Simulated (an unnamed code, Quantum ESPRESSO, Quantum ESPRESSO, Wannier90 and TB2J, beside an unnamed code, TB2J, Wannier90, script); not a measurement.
**TB2J couplings of MnS against the force theorem without a model**

How far can couplings from a Wannier model of MnS be trusted?

Method: PBE, plane waves, collinear spins, in Quantum ESPRESSO, Wannier90 and TB2J, beside the unnamed code.

This account leaves out most program logs.

In doubt: couplings from runs with rigid moments are approximate, which would bear on exchange couplings and what follows from them.

## (1) Starting point

The structure is trigonal, space group R-3m (No. 166). The conventional cell has a = 3.660 Å, b = 3.660 Å, c = 8.913 Å, α = 90.00°, β = 90.00°, γ = 120.00°. Mn has 6 S at 2.58 Å nearest. S has 6 Mn at 2.58 Å nearest. Farther neighbours and most contacts between anions are not listed.

The cell is taken from the Materials Project. The cell comes from a database of computed structures and need not be a phase that has been made.

## (2) Self-consistent run

Isotropic couplings come from the two spin channels of a collinear state, so this run has no spin–orbit coupling. It also sets the energy scale for the windows.

Starting order: signs +− on the magnetic atoms.

Contents of scf.in:

```
&control
  calculation = 'scf', prefix = 'w', outdir = './tmp', pseudo_dir = './pseudo'
/
&system
  ibrav = 0, nat = 4, ntyp = 3
  ecutwfc = 82
  occupations = 'smearing', smearing = 'fd', degauss = 0.003675
  nbnd = 31
  nspin = 2
  starting_magnetization(1) = 0.450
  starting_magnetization(2) = -0.450
/
&electrons
  conv_thr = 1e-09, mixing_beta = 0.4, mixing_mode = 'plain', electron_maxstep = 100
/
CELL_PARAMETERS angstrom
 1.82999601 1.05654869 5.94184056
 -1.82999601 1.05654869 5.94184056
 0.00000000 -2.11309738 5.94184056
ATOMIC_SPECIES
 Mn1 1.0 Mn.upf
 Mn2 1.0 Mn.upf
 S 1.0 S.upf
ATOMIC_POSITIONS crystal
 Mn1 0.00000000 0.00000000 0.00000000
 Mn2 0.50000000 0.50000000 0.50000000
 S 0.74999955 0.74999955 0.74999955
 S 0.25000045 0.25000045 0.25000045
K_POINTS automatic
 7 7 7 0 0 0
```

On the command line:

```
$ OMP_NUM_THREADS=1 mpirun -n 4 pw.x -nk 4 -in scf.in > scf.out
```

This step gave:

- Fermi energy: 10.68 eV
- magnetization: 0 μB
- absolute magnetization: 8.91 μB

Spin moment in the sphere by atom:

```csv
atom,spin moment in the sphere (μB)
Mn1,4.15
Mn2,-4.15
S3,0.00
S4,0.00
```

The run ends antiferromagnetic, in the typed pattern.

## (3) Non-self-consistent run

This interface needs every point of a uniform mesh, without symmetry, and many empty states for the outer window.

Contents of nscf.in:

```
&control
  calculation = 'nscf', prefix = 'w', outdir = './tmp', pseudo_dir = './pseudo', verbosity = 'low'
/
&system
  ibrav = 0, nat = 4, ntyp = 3
  ecutwfc = 82
  occupations = 'smearing', smearing = 'fd', degauss = 0.003675
  nbnd = 40
  nspin = 2
  starting_magnetization(1) = 0.450
  starting_magnetization(2) = -0.450
  nosym = .true., noinv = .true.
/
&electrons
  conv_thr = 1e-09, mixing_beta = 0.4, mixing_mode = 'plain', electron_maxstep = 100, diago_full_acc = .true.
/
CELL_PARAMETERS angstrom
 1.82999601 1.05654869 5.94184056
 -1.82999601 1.05654869 5.94184056
 0.00000000 -2.11309738 5.94184056
ATOMIC_SPECIES
 Mn1 1.0 Mn.upf
 Mn2 1.0 Mn.upf
 S 1.0 S.upf
ATOMIC_POSITIONS crystal
 Mn1 0.00000000 0.00000000 0.00000000
 Mn2 0.50000000 0.50000000 0.50000000
 S 0.74999955 0.74999955 0.74999955
 S 0.25000045 0.25000045 0.25000045
K_POINTS crystal
125
 0.0000000000 0.0000000000 0.0000000000 0.00800000
 0.0000000000 0.0000000000 0.2000000000 0.00800000
 0.0000000000 0.0000000000 0.4000000000 0.00800000
 ... (the rest of the uniform mesh)
```

On the command line:

```
$ OMP_NUM_THREADS=1 mpirun -n 4 pw.x -nk 4 -in nscf.in > nscf.out
```

## (4) The interface to Wannier90, spin up

Overlaps and projections are written for Wannier90; the same call with spin_component = 'down' serves the other channel.

Contents of pw2wan.in:

```
&inputpp
  outdir = './tmp', prefix = 'w', seedname = 'w_up'
  write_mmn = .true., write_amn = .true., spin_component = 'up'
/
```

On the command line:

```
$ OMP_NUM_THREADS=1 mpirun -n 4 pw2wannier90.x -in pw2wan.in > pw2wannier90_up.out
```

## (5) A changed input

This run tests a mistake that is easy to make.

Contents of w_up.win:

```
num_wann = 20
num_bands = 32
exclude_bands = 1-8
dis_win_max = 11.68
dis_froz_max = 10.68
dis_num_iter = 200
dis_conv_tol = 1e-7
dis_mix_ratio = 0.8
num_iter = 100
conv_tol = 1e-6
conv_window = 4
num_print_cycles = 50
guiding_centres = true
write_hr = true
write_xyz = true
begin projections
f=0.000000,0.000000,0.000000:s;d
f=0.500000,0.500000,0.500000:s;d
f=0.750000,0.750000,0.750000:s;p
f=0.250000,0.250000,0.250000:s;p
end projections
begin unit_cell_cart
ang
 1.82999601 1.05654869 5.94184056
 -1.82999601 1.05654869 5.94184056
 0.00000000 -2.11309738 5.94184056
end unit_cell_cart
begin atoms_frac
Mn 0.00000000 0.00000000 0.00000000
Mn 0.50000000 0.50000000 0.50000000
S 0.74999955 0.74999955 0.74999955
S 0.25000045 0.25000045 0.25000045
end atoms_frac
mp_grid = 5 5 5
begin kpoints
 0.0000000000 0.0000000000 0.0000000000
 0.0000000000 0.0000000000 0.2000000000
 0.0000000000 0.0000000000 0.4000000000
 ... (the rest of the uniform mesh)
end kpoints
```

On the command line:

```
$ OMP_NUM_THREADS=1 wannier90.x w_up > wannier90_bad.out
```

The run ended with an error.

The program's message: “dis_windows: Energy window contains fewer states than number of target WFs”

The fault put into the input: an outer window too narrow for the functions.

The subspace is picked from the outer window, which must hold at least as many states as functions at every k-point. Its top has to go up.

## (6) Subspace and localisation, spin up

Wannier90 first disentangles the subspace, then fixes the gauge.

w_up.win, as its differences from that of step 5:

```diff
@@ -3,4 +3,4 @@
 exclude_bands = 1-8
-dis_win_max = 11.68
-dis_froz_max = 10.68
+dis_win_max = 22.71
+dis_froz_max = 13.67
 dis_num_iter = 200
```

On the command line:

```
$ OMP_NUM_THREADS=1 mpirun -n 4 wannier90.x w_up > wannier90_up.out
```

This step gave:

```yaml
gauge_invariant_spread: 23.03 Å²
diagonal_spread: 0.001305 Å²
off_diagonal_spread: 3.947 Å²
total_spread: 26.98 Å²
```

Interpolated by postw90 (geninterp) along a path through the zone, the model misses the run's bands near the Fermi energy by 8.9 meV r.m.s. (33 meV at most).

## (7) Wannier90, spin down

w_dn.win is the same file as w_up.win; the overlaps are those of the other spin channel.

On the command line:

```
$ OMP_NUM_THREADS=1 mpirun -n 4 wannier90.x w_dn > wannier90_dn.out
```

Numbers from this step:

```yaml
gauge_invariant_spread: 23.03 Å²
diagonal_spread: 0.001305 Å²
off_diagonal_spread: 3.947 Å²
total_spread: 26.98 Å²
```

Interpolated by postw90 (geninterp) along a path through the zone, the model misses the run's bands near the Fermi energy by 8.9 meV r.m.s. (33 meV at most).

## (8) Couplings by TB2J, mesh 5×5×5

TB2J builds Green's functions from the two spin models and rotates the on-site exchange splitting of each magnetic atom.

On the command line:

```
$ OMP_NUM_THREADS=1 wann2J.py --posfile POSCAR --efermi 10.6779 --kmesh 5 5 5 --elements Mn --prefix_up w_up --prefix_down w_dn --emin -15.7 --nz 60 --rcut 8 --np 1 --output_path TB2J_results > tb2j.out
```

exchange.out, its first lines:

```text
==========================================================================================
Information:
Exchange parameters generated by TB2J 0.9.22
 Input from collinear Wannier90 data.
 Tight binding data from ./.
 Prefix of wannier function files:w_up and w_dn.
Warning: Please check if the noise level of Wannier function Hamiltonian to make sure it is much smaller than the exchange values.

Wannier90 WS interpolation: global ndegen Wigner-Seitz weights (scheme 1).

==========================================================================================
Cell (Angstrom):
1.82999601  1.05654869  5.94184056
-1.82999601  1.05654869  5.94184056
0.00000000  -2.11309738  5.94184056

==========================================================================================
Atoms:
(Note: charge and magmoms only count the wannier functions.)
Atom number        x             y             z       w_charge  w_magmom
Mn1             0.00000000    0.00000000    0.00000000    5.8782    4.3819
Mn2            -0.00000000    0.00000000    8.91276083    5.8793   -4.3812
S1              0.00000000    0.00000000   13.36913323    7.1209    0.0001
S2             -0.00000000    0.00000000    4.45638844    7.1216   -0.0007
Total                                                    26.0000   -0.0000

==========================================================================================
Orbitals used in decomposition:
The name of the orbitals for the decomposition:
Mn1 : ['orb_1', 'orb_2', 'orb_3', 'orb_4', 'orb_5', 'orb_6']
Mn2 : ['orb_1', 'orb_2', 'orb_3', 'orb_4', 'orb_5', 'orb_6']

==========================================================================================
Exchange:
    i      j          R        J_iso(meV)          vector          distance(A)
----------------------------------------------------------------------------------------
   Mn1   Mn2   (  0,  -1,   0) -4.7890   ( 1.830, -1.057,  2.971)  3.646
J_iso: -4.7890
Combined J tensor (meV) [J = Jiso*I + DMI_antisymmetric + Jani_symmetric]:
[[-4.789  0.     0.   ]
 [ 0.    -4.789  0.   ]
 [ 0.     0.    -4.789]]
----------------------------------------------------------------------------------------
   Mn2   Mn1   (  0,   1,   0) -4.7890   (-1.830,  1.057, -2.971)  3.646
J_iso: -4.7890
Combined J tensor (meV) [J = Jiso*I + DMI_antisymmetric + Jani_symmetric]:
[[-4.789  0.     0.   ]
 [ 0.    -4.789  0.   ]
 [ 0.     0.    -4.789]]
----------------------------------------------------------------------------------------
   Mn1   Mn2   ( -1,   0,   0) -4.7890   (-1.830, -1.057,  2.971)  3.646
J_iso: -4.7890
Combined J tensor (meV) [J = Jiso*I + DMI_antisymmetric + Jani_symmetric]:
[[-4.789  0.     0.   ]
 [ 0.    -4.789  0.   ]
 [ 0.     0.    -4.789]]
----------------------------------------------------------------------------------------
   Mn1   Mn2   (  0,  -1,  -1) -4.7227   ( 1.830,  1.057, -2.971)  3.646
J_iso: -4.7227
Combined J tensor (meV) [J = Jiso*I + DMI_antisymmetric + Jani_symmetric]:
```

## (9) Couplings by TB2J, mesh 7×7×7

A finer mesh tests the convergence of the sums.

On the command line:

```
$ OMP_NUM_THREADS=1 wann2J.py --posfile POSCAR --efermi 10.6779 --kmesh 7 7 7 --elements Mn --prefix_up w_up --prefix_down w_dn --emin -15.7 --nz 60 --rcut 8 --np 1 --output_path TB2J_results > tb2j.out
```

From the coarser to the finer mesh the mean of the nearest shell goes from -4.76 to -4.90 meV.

## (10) The force theorem without a model

The same theorem can be summed over the plane-wave states with the whole exchange field, which needs no model and serves as the reference.

Contents of input.yaml:

```yaml
crystal:
  lattice:
    - [1.8299960137, 1.0565486912, 5.9418405555]
    - [-1.8299960137, 1.0565486912, 5.9418405555]
    - [0.0, -2.1130973823, 5.9418405555]
  atoms:
    - { symbol: Mn, position: [0.0, 0.0, 0.0], spin: 4.5 }
    - { symbol: Mn, position: [0.5, 0.5, 0.5], spin: -4.5 }
    - { symbol: S, position: [0.74999955, 0.74999955, 0.74999955] }
    - { symbol: S, position: [0.25000045, 0.25000045, 0.25000045] }
magnetization:
  spin_polarized: true
kpoints:
  mp_grid: { grid: [7, 7, 7] }
scf:
  occupations: { method: fermi_dirac, width: 0.1 }
  max_iter: 120
hamiltonian:
  xc: pbe
output:
  eigenstates:
    nscf_kmesh: { grid: [8, 8, 8] }
    top_band: c63
    exchange_couplings: { magnetic: [{ species: Mn }], moments: rigid }
```

On the command line:

```
$ dft run input.yaml --threads 4 --pin off --max-ram 8192MiB --backend cpu --events-out ev --progress --plain --runs-dir out
```

Elapsed: 19 s, on 4 threads; peak memory 0.83 GiB.

Both sets by shell (meV; means, or a range where the pairs of a shell differ clearly):

```csv
pair,distance (Å),pairs,TB2J,without a model
Mn-Mn opposed,3.646,12,-5.11 to -4.69,-3.17
Mn-Mn,3.660,12,-4.63,-3.32
Mn-Mn opposed,5.166,12,-8.90 to -8.22,-8.40
Mn-Mn,6.306,12,-0.0394,-0.103
Mn-Mn opposed,6.331,24,-0.191,-0.245
Mn-Mn,6.339,12,-0.0449,-0.0815
```

## (11) What came out

* J of Mn-Mn opposed at 5.166 Å, TB2J (E = −Σ J e·e, ordered pairs): -8.90 to -8.22 meV
* J of Mn-Mn opposed at 5.166 Å, without a model: -8.40 meV
* r.m.s. difference over the listed pairs: 23 % of the reference

For the strongest shell of the reference, Mn-Mn opposed at 5.166 Å, TB2J gives -8.90 to -8.22 meV and the sum without a model -8.40 meV; over all listed pairs the two differ by 23 % of the reference (r.m.s.). That is under the 25 % taken as the bar, though single shells miss by more. TB2J takes the on-site part of the exchange splitting and leaves out spin-dependent hoppings, so its couplings hang on the Wannier functions. The reference is free of that choice, but its convergence in the mesh wasn't tested. Potentials (norm-conserving and PAW), meshes and smearings (0.05 and 0.1 eV) differ too, and the largest site moments are 4.15 and 4.12 μB. Both rotate rigid moments at a frozen potential, which can miss size and sign. The typed state was kept; it was not shown to be the lowest, and a real sample may order otherwise.

[Logs and program files are shortened in this print: banners, set-up blocks, solver, clock and traceback lines can be left out without a mark of their own.]

[Logs are printed without paths, hosts, clocks, repeated set-up lines and the standing remarks that a program may print on its own settings, such as how far it seeks lower states.]

[Hosts, paths, dates, database ids (printed as entryN), source tags and the programs' standing remarks are cut or masked in the printed files.]

[Where a cell is said to come from a database of computed structures, the database is the Materials Project.]

[Lattice constants of own cells that a recipe calls measured were typed without a cited source.]

[This study's Quantum ESPRESSO runs used version 7.5.]
